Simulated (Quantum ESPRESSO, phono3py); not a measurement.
# MgO (Fm-3m): thermal conductivity from displaced supercells, part 2 of 11

Aim: the lattice thermal conductivity of MgO, from forces on displaced supercells.

Experimental results on record:
- thermal conductivity 60 W/m/K near room temperature (given in “Combining the AFLOW GIBBS and Elastic Libraries to efficiently and robustly screen thermo-mechanical properties of solids”, 2017, arXiv:1611.05714)
- thermal conductivity 60 W/m/K near room temperature (given in “Predicting the lattice thermal conductivity of solids by solving the Boltzmann transport equation: AFLOW - AAPL an automated, accurate and efficient framework”, 2017, arXiv:1611.05481)

Quantum ESPRESSO 7.5 and phono3py 4.10.0; DFT LDA, scalar-relativistic, plane waves, GBRV ultrasoft pseudopotentials (the session's first sound run).

So far. Step 2 (Probe on a coarse mesh): The start is under -6.3 GPa at this level and looks like an insulator or semiconductor on this mesh.

The database entry behind the starting cell differs from later determinations by our own check (about 0.1 % long), so it need not match the best structure at ambient conditions.

## (3) Relaxation

Phonons are second derivatives about a minimum, so cell and atoms are relaxed first, inside the symmetry of the start.

Input file relax.in:

```
&CONTROL
  calculation   = 'vc-relax'
  prefix        = 'x'
  outdir        = './tmp'
  pseudo_dir    = './pseudo'
  tprnfor       = .true.
  tstress       = .true.
  forc_conv_thr = 2.0d-05
  etot_conv_thr = 1.0d-07
  nstep         = 40
/
&SYSTEM
  ibrav       = 0
  nat         = 2
  ntyp        = 2
  ecutwfc     = 45.0
  ecutrho     = 270.0
  occupations = 'fixed'
  nbnd        = 10
/
&ELECTRONS
  conv_thr         = 1.0d-11
  mixing_beta      = 0.7
  electron_maxstep = 100
/
&IONS
/
&CELL
  press_conv_thr = 0.1
/
ATOMIC_SPECIES
 Mg     24.3050  Mg.upf
 O      15.9990  O.upf
CELL_PARAMETERS angstrom
     0.000000000    2.108500000    2.108500000
     2.108500000    0.000000000    2.108500000
     2.108500000    2.108500000    0.000000000
ATOMIC_POSITIONS crystal
 Mg     0.000000000   0.000000000   0.000000000
 O      0.500000000   0.500000000   0.500000000
K_POINTS automatic
 10 10 10 0 0 0
```

Started as:

```sh
$ OMP_NUM_THREADS=1 mpirun -n 8 pw.x -nk 8 -in relax.in > relax.out
```

The program printed:

```text
[banner, memory and clock lines left out]
Program PWSCF v.7.5

     Message from routine setup:
     using ibrav=0 with symmetry is DISCOURAGED, use correct ibrav instead

     G-vector sticks info

     bravais-lattice index     =            0
     lattice parameter (alat)  =       5.6349  a.u.
     unit-cell volume          =     126.5166 (a.u.)^3
     number of atoms/cell      =            2
     number of atomic types    =            2
     number of electrons       =        16.00
     number of Kohn-Sham states=           10
     kinetic-energy cutoff     =      45.0000  Ry
     charge density cutoff     =     270.0000  Ry
     scf convergence threshold =      1.0E-11
     mixing beta               =       0.7000
     number of iterations used =            8  plain     mixing
     energy convergence thresh.=      1.0E-07
     force convergence thresh. =      2.0E-05
     press convergence thresh. =      1.0E-01
     Exchange-correlation= SLA  PZ   NOGX NOGC
                           (   1   1   0   0   0   0   0)
     nstep                     =           40

     celldm(1)=   5.634916  celldm(2)=   0.000000  celldm(3)=   0.000000
     celldm(4)=   0.000000  celldm(5)=   0.000000  celldm(6)=   0.000000

     crystal axes: (cart. coord. in units of alat)
               a(1) = (   0.000000   0.707107   0.707107 )
               a(2) = (   0.707107   0.000000   0.707107 )
               a(3) = (   0.707107   0.707107   0.000000 )

     reciprocal axes: (cart. coord. in units 2 pi/alat)
               b(1) = ( -0.707107  0.707107  0.707107 )
               b(2) = (  0.707107 -0.707107  0.707107 )
               b(3) = (  0.707107  0.707107 -0.707107 )

     PseudoPot. # 1 for Mg read from file:
     ./pseudo/Mg.upf
     Pseudo is Ultrasoft, Zval = 10.0
     Using radial grid of  821 points,  7 beta functions with:
                l(1) =   0
                l(2) =   0
                l(3) =   0
                l(4) =   1
                l(5) =   1
                l(6) =   2
                l(7) =   2
     Q(r) pseudized with  8 coefficients,  rinner =    1.200   1.200   1.200
                                                       1.200   1.200

     PseudoPot. # 2 for O  read from file:
     ./pseudo/O.upf
     Pseudo is Ultrasoft + core correction, Zval =  6.0
     Using radial grid of  737 points,  5 beta functions with:
                l(1) =   0
                l(2) =   0
                l(3) =   1
                l(4) =   1
                l(5) =   2
     Q(r) pseudized with  8 coefficients,  rinner =    0.900   0.900   0.900
                                                       0.900   0.900

     atomic species   valence    mass     pseudopotential
     Mg               10.00    24.30500     Mg( 1.00)
     O                 6.00    15.99900     O ( 1.00)

     48 Sym. Ops., with inversion, found

   Cartesian axes

     site n.     atom                  positions (alat units)
         1        Mg     tau(   1) = (   0.0000000   0.0000000   0.0000000  )
         2        O      tau(   2) = (   0.7071068   0.7071068   0.7071068  )

     number of k points=    47
                       cart. coord. in units 2pi/alat
        k(    1) = (   0.0000000   0.0000000   0.0000000), wk =   0.0020000
        k(    2) = (   0.0707107   0.0707107  -0.0707107), wk =   0.0160000
        k(    3) = (   0.1414214   0.1414214  -0.1414214), wk =   0.0160000
        k(    4) = (   0.2121320   0.2121320  -0.2121320), wk =   0.0160000
        k(    5) = (   0.2828427   0.2828427  -0.2828427), wk =   0.0160000
        k(    6) = (  -0.3535534  -0.3535534   0.3535534), wk =   0.0080000
        k(    7) = (   0.1414214  -0.0000000   0.0000000), wk =   0.0120000
        k(    8) = (   0.2121320   0.0707107  -0.0707107), wk =   0.0480000
        k(    9) = (   0.2828427   0.1414214  -0.1414214), wk =   0.0480000
        k(   10) = (   0.3535534   0.2121320  -0.2121320), wk =   0.0480000
        k(   11) = (  -0.2828427  -0.4242641   0.4242641), wk =   0.0480000
        k(   12) = (  -0.2121320  -0.3535534   0.3535534), wk =   0.0480000
        k(   13) = (  -0.1414214  -0.2828427   0.2828427), wk =   0.0480000
        k(   14) = (  -0.0707107  -0.2121320   0.2121320), wk =   0.0480000
        k(   15) = (   0.0000000  -0.1414214   0.1414214), wk =   0.0240000
        k(   16) = (   0.2828427  -0.0000000   0.0000000), wk =   0.0120000
[...]
Dense  grid:     9409 G-vectors     FFT dimensions: (  30,  30,  30)

     Smooth grid:     5065 G-vectors     FFT dimensions: (  25,  25,  25)

     Check: negative core charge=   -0.000004

     Initial potential from superposition of free atoms

     starting charge      15.6998, renormalised to      16.0000
     Starting wfcs are    9 randomized atomic wfcs +    1 random wfcs

     per-process dynamical memory:    20.5 Mb

     Self-consistent Calculation

     iteration #  1     ecut=    45.00 Ry     beta= 0.70
     Davidson diagonalization with overlap
     ethr =  1.00E-02,  avg # of iterations =  4.3

     total energy              =    -157.46735808 Ry
     estimated scf accuracy    <       0.36225045 Ry

     iteration #  2     ecut=    45.00 Ry     beta= 0.70
     Davidson diagonalization with overlap
     ethr =  2.26E-03,  avg # of iterations =  2.4

     total energy              =    -157.55833600 Ry
     estimated scf accuracy    <       0.33389802 Ry

     iteration #  3     ecut=    45.00 Ry     beta= 0.70
     Davidson diagonalization with overlap
     ethr =  2.09E-03,  avg # of iterations =  2.1

     total energy              =    -157.62303473 Ry
     estimated scf accuracy    <       0.00190580 Ry

     iteration #  4     ecut=    45.00 Ry     beta= 0.70
     Davidson diagonalization with overlap
     ethr =  1.19E-05,  avg # of iterations =  2.7

     total energy              =    -157.62321043 Ry
     estimated scf accuracy    <       0.00012645 Ry

     iteration #  5     ecut=    45.00 Ry     beta= 0.70
     Davidson diagonalization with overlap
     ethr =  7.90E-07,  avg # of iterations =  2.1

     total energy              =    -157.62323231 Ry
     estimated scf accuracy    <       0.00000139 Ry

     iteration #  6     ecut=    45.00 Ry     beta= 0.70
     Davidson diagonalization with overlap
     ethr =  8.68E-09,  avg # of iterations =  2.0

     total energy              =    -157.62323261 Ry
     estimated scf accuracy    <       0.00000007 Ry

     iteration #  7     ecut=    45.00 Ry     beta= 0.70
     Davidson diagonalization with overlap
     ethr =  4.14E-10,  avg # of iterations =  2.0

     total energy              =    -157.62323262 Ry
[...]
l(4) =   1
                l(5) =   2
     Q(r) pseudized with  8 coefficients,  rinner =    0.900   0.900   0.900
[...]
atomic species   valence    mass     pseudopotential
     Mg               10.00    24.30500     Mg( 1.00)
     O                 6.00    15.99900     O ( 1.00)

     48 Sym. Ops., with inversion, found

   Cartesian axes

     site n.     atom                  positions (alat units)
         1        Mg     tau(   1) = (   0.0000000  -0.0000000   0.0000000  )
         2        O      tau(   2) = (   0.6978015   0.6978015   0.6978015  )

     number of k points=    47
                       cart. coord. in units 2pi/alat
[...]
k(   40) = (   0.0000000  -0.2866145   0.4299217), wk =   0.0480000
        k(   41) = (  -0.1433072  -0.5732290   0.7165362), wk =   0.0480000
        k(   42) = (  -0.0716536  -0.5015753   0.6448826), wk =   0.0960000
        k(   43) = (  -0.0000000  -0.4299217   0.5732290), wk =   0.0480000
        k(   44) = (  -0.7165362   0.1433072   0.0000000), wk =   0.0240000
        k(   45) = (  -0.1433072  -0.4299217   0.7165362), wk =   0.0480000
        k(   46) = (  -0.0716536  -0.3582681   0.6448826), wk =   0.0480000
        k(   47) = (  -0.7165362   0.2866145   0.0000000), wk =   0.0240000

     Dense  grid:     9185 G-vectors     FFT dimensions: (  30,  30,  30)

     Smooth grid:     4957 G-vectors     FFT dimensions: (  24,  24,  24)

     Check: negative core charge=   -0.000004

     Initial potential from superposition of free atoms

     starting charge      15.6998, renormalised to      16.0000
     Starting wfcs are    9 randomized atomic wfcs +    1 random wfcs

     per-process dynamical memory:    25.3 Mb

     Self-consistent Calculation

[...]
total energy              =    -157.62406012 Ry
[...]
iteration #  4     ecut=    45.00 Ry     beta= 0.70
     Davidson diagonalization with overlap
     ethr =  1.08E-05,  avg # of iterations =  2.3

     total energy              =    -157.62420781 Ry
     estimated scf accuracy    <       0.00011726 Ry

     iteration #  5     ecut=    45.00 Ry     beta= 0.70
     Davidson diagonalization with overlap
     ethr =  7.33E-07,  avg # of iterations =  2.1

     total energy              =    -157.62422835 Ry
     estimated scf accuracy    <       0.00000121 Ry

     iteration #  6     ecut=    45.00 Ry     beta= 0.70
     Davidson diagonalization with overlap
     ethr =  7.55E-09,  avg # of iterations =  2.0

     total energy              =    -157.62422861 Ry
     estimated scf accuracy    <       0.00000004 Ry

     iteration #  7     ecut=    45.00 Ry     beta= 0.70
     Davidson diagonalization with overlap
     ethr =  2.79E-10,  avg # of iterations =  2.0

     total energy              =    -157.62422862 Ry
     estimated scf accuracy    <          8.1E-10 Ry

     iteration #  8     ecut=    45.00 Ry     beta= 0.70
     Davidson diagonalization with overlap
     ethr =  5.07E-12,  avg # of iterations =  2.0

     total energy              =    -157.62422862 Ry
     estimated scf accuracy    <          1.4E-10 Ry

     iteration #  9     ecut=    45.00 Ry     beta= 0.70
     Davidson diagonalization with overlap
     ethr =  9.01E-13,  avg # of iterations =  2.0

     total energy              =    -157.62422862 Ry
     estimated scf accuracy    <          1.2E-11 Ry

     iteration # 10     ecut=    45.00 Ry     beta= 0.70
     Davidson diagonalization with overlap
     ethr =  1.00E-13,  avg # of iterations =  2.0

     total energy              =    -157.62422862 Ry
     estimated scf accuracy    <          1.8E-13 Ry

     iteration # 11     ecut=    45.00 Ry     beta= 0.70
     Davidson diagonalization with overlap
     ethr =  1.00E-13,  avg # of iterations =  1.0

     End of self-consistent calculation

          k = 0.0000 0.0000 0.0000 (   609 PWs)   bands (ev):

[...]
k = 0.1433-0.0000 0.0000 (   613 PWs)   bands (ev):

[...]
k = 0.2150 0.0717-0.0717 (   609 PWs)   bands (ev):

[...]
k = 0.2866 0.1433-0.1433 (   613 PWs)   bands (ev):

[...]
k = 0.3583 0.2150-0.2150 (   616 PWs)   bands (ev):

[...]
k = 0.0000-0.1433 0.1433 (   612 PWs)   bands (ev):

[...]
k = 0.2866-0.0000 0.0000 (   604 PWs)   bands (ev):

[...]
k = 0.3583 0.0717-0.0717 (   616 PWs)   bands (ev):

[...]
k = 0.4299 0.1433-0.1433 (   617 PWs)   bands (ev):

[...]
k = 0.0000-0.2866 0.2866 (   614 PWs)   bands (ev):

[...]
k = 0.4299 0.0000-0.0000 (   620 PWs)   bands (ev):

[...]
k = 0.5016 0.0717-0.0717 (   622 PWs)   bands (ev):

[...]
k = 0.5732-0.0000 0.0000 (   620 PWs)   bands (ev):

[...]
k = 0.2866 0.1433 0.0000 (   611 PWs)   bands (ev):

[...]
k = 0.3583 0.2150-0.0717 (   618 PWs)   bands (ev):

[...]
k = 0.4299 0.1433 0.0000 (   616 PWs)   bands (ev):

[...]
k =-0.2150-0.5016 0.6449 (   620 PWs)   bands (ev):

[...]
k =-0.1433-0.4299 0.5732 (   623 PWs)   bands (ev):

[...]
k =-0.0717-0.3583 0.5016 (   625 PWs)   bands (ev):

[...]
k = 0.0000-0.2866 0.4299 (   623 PWs)   bands (ev):

   -63.4278 -30.9228 -30.8882 -30.8633  -7.8393   4.2370   5.8532   7.0404
    17.8267  19.4299

          k =-0.1433-0.5732 0.7165 (   629 PWs)   bands (ev):

   -63.4257 -30.9285 -30.8856 -30.8797  -7.6518   3.9745   6.2276   6.5114
    17.7899  18.4078

          k =-0.0717-0.5016 0.6449 (   624 PWs)   bands (ev):

   -63.4247 -30.9262 -30.8972 -30.8805  -7.5112   4.0952   5.5303   6.4303
    18.1429  19.3892

          k =-0.0000-0.4299 0.5732 (   620 PWs)   bands (ev):

   -63.4249 -30.9146 -30.9129 -30.8757  -7.4963   4.5839   4.7192   6.5682
    18.5767  20.1670

          k =-0.7165 0.1433 0.0000 (   622 PWs)   bands (ev):

   -63.4244 -30.9326 -30.8891 -30.8848  -7.5018   3.8321   6.0972   6.3259
    17.5046  18.6172

          k =-0.1433-0.4299 0.7165 (   635 PWs)   bands (ev):

   -63.4253 -30.9229 -30.8986 -30.8774  -7.5580   4.2437   5.4022   6.4399
    19.0582  19.1563

          k =-0.0717-0.3583 0.6449 (   624 PWs)   bands (ev):

   -63.4247 -30.9179 -30.9059 -30.8807  -7.4835   4.4915   4.9887   6.2877
    19.1806  19.7504

          k =-0.7165 0.2866 0.0000 (   620 PWs)   bands (ev):

   -63.4244 -30.9191 -30.9025 -30.8861  -7.4588   4.4016   5.2420   6.0728
    18.9124  20.2055

     highest occupied, lowest unoccupied level (ev):     7.9064   12.9467

!    total energy              =    -157.62422862 Ry
     estimated scf accuracy    <          1.6E-14 Ry

     The total energy is the sum of the following terms:
     one-electron contribution =     -85.18460265 Ry
     hartree contribution      =      47.40257292 Ry
     xc contribution           =     -23.92421097 Ry
     ewald contribution        =     -95.91798791 Ry

     convergence has been achieved in  11 iterations

     Forces acting on atoms (cartesian axes, Ry/au):

     atom    1 type  1   force =    -0.00000000   -0.00000000    0.00000000
     atom    2 type  2   force =    -0.00000000   -0.00000000    0.00000000

     Total force =     0.000000     Total SCF correction =     0.000000

     Computing stress (Cartesian axis) and pressure

          total   stress  (Ry/bohr**3)                   (kbar)     P=        0.58
   0.00000393   0.00000000  -0.00000000            0.58        0.00       -0.00
   0.00000000   0.00000393  -0.00000000            0.00        0.58       -0.00
  -0.00000000  -0.00000000   0.00000393           -0.00       -0.00        0.58

     XML data file, charge density, pseudopotentials, collected wavefunctions
```

Elapsed: 7.8 s, on 8 MPI ranks of Arm Neoverse N1, shared host; 62 s of CPU time.

The steps of the relaxation:

```
step  energy less that of the first step (eV)  largest force (eV/Å)  volume (Å³)
   1                                   0.0000                0.0000        18.75
   2                                  -0.0142                0.0000        18.15
   3                                  -0.0147                0.0000        18.01
   4                                  -0.0147                0.0000        18.02
   5                                  -0.0147                0.0000        18.02
   6                                  -0.0136                0.0000        18.02
```

```
conventional cell, symmetrised  before  after  change
                         a (Å)   4.217  4.162  -1.3 %
                         b (Å)   4.217  4.162  -1.3 %
                         c (Å)   4.217  4.162  -1.3 %
              volume (Å³/atom)    9.37   9.01  -3.9 %
```

Final coordinates:

```
Mg O
1.0
     0.00000    2.08075    2.08075
     2.08075    0.00000    2.08075
     2.08075    2.08075    0.00000
Mg O
1 1
Direct
  0.00000 0.00000 0.00000
  0.50000 0.50000 0.50000
```

Numbers from this step:

| Quantity | Value |
| --- | --- |
| volume per atom | 9.009 Å³ |
| pressure | 0.05800 GPa |
| gap on the k-mesh | 5.040 eV |

After the last step pw.x solved the final cell once more on a basis chosen for it, which moves the energy without moving the atoms.

(Part 2 of 11 ends here.)

[Logs are printed without paths, hosts, clocks, repeated set-up lines and the standing remarks that a program may print on its own settings, such as how far it seeks lower states.]

[Hosts, paths, dates, database ids (printed as entryN), source tags and the programs' standing remarks are cut or masked in the printed files.]

[A step with changed settings may run another functional than the one named; its input shows which.]

[Of the runs on displaced cells, only some may be shown.]
